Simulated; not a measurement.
Consider SiO2 (Ima2).

It takes space group Ima2 (No. 46, orthorhombic). Conventional cell: a = 10.217 Å, b = 7.958 Å, c = 4.957 Å, α = 90.00°, β = 90.00°, γ = 90.00°. Nearest to Si lie 4 O at 1.61 to 1.62 Å. Nearest to O lie 2 Si at 1.62 Å. O has 2 Si at 1.61 Å nearest. Farther neighbours and most contacts between anions are not listed.

```
Si O
1.0
    -5.10850    3.97895    2.47825
     5.10850   -3.97895    2.47825
     5.10850    3.97895   -2.47825
Si O
4 8
Direct
  0.85660 0.60183 0.45843
  0.14340 0.39817 0.54157
  0.85660 0.89817 0.75477
  0.14340 0.10183 0.24523
  0.87536 0.76410 0.26992
  0.49418 0.60544 0.73008
  0.87536 0.10544 0.61126
  0.49418 0.26410 0.38874
  0.96610 0.79157 0.67453
  0.11704 0.29157 0.32547
  0.09431 0.59431 0.50000
  0.09431 0.09431 0.00000
```

The cell and positions come from the Crystallography Open Database and are kept as given unless a step says otherwise.

Gaps computed with an electronic-structure code without a self-energy: LDA 5.63 eV and HSE06 7.49 eV. The mean ε∞ by LDA perturbation theory is 2.08.

What gap should G0W0 on LDA give (4×4×4 mesh, 1014 empty bands, screening to 170 eV, PAW set soft_1 files)?

About 8.93 eV: on its mesh the run moves the gap from 5.63 eV by +3.30 eV. Among the scalar-relativistic levels given, HSE06 is nearest (−1.44 eV). One-shot corrections scale roughly with one over ε∞, here 0.48. Bands and cutoff are finite, so the gap is not at the basis limit. The miss can reach some tenths of an eV and take either sign; the mesh is an error of its own.

Wall times in the study that this comes from, which may hold more runs than are used here (SiO2, 12 atoms, cutoff 420 eV), all on 1 × NVIDIA H100 80GB HBM3 (shared by up to 6 runs) with 3 threads of AMD EPYC 7R13 (Zen 3), shared host:

| run | level | k-mesh | empty bands | screening cutoff | frequencies | wall time |
| --- | --- | --- | --- | --- | --- | --- |
| SCF and bands | LDA | 6×6×6 | – | – | – | 18 s |
| G0W0 | LDA | 4×4×4 | 1014 | 170 eV | contour deformation | 4.2 min |
| SCF and bands | HSE06 | 4×4×4 | – | – | – | 70 s |
| dielectric response | LDA | 6×6×6 | – | – | – | 63 s |

[Paths, hosts, dates, memory and timing lines, banners, echoed tables and standing remarks are left out of the program output.]

[Logs are printed without paths, hosts, clocks, repeated set-up lines and the standing remarks that a program may print on its own settings, such as how far it seeks lower states.]

[Runs of the session that timed out or met a known fault of the program may be left out.]

[Cells called generated may have been cut or substituted from an entry of the Crystallography Open Database or the Materials Project.]

[Hosts, paths, dates, database ids (printed as entryN), source tags and the programs' standing remarks are cut or masked in the printed files.]
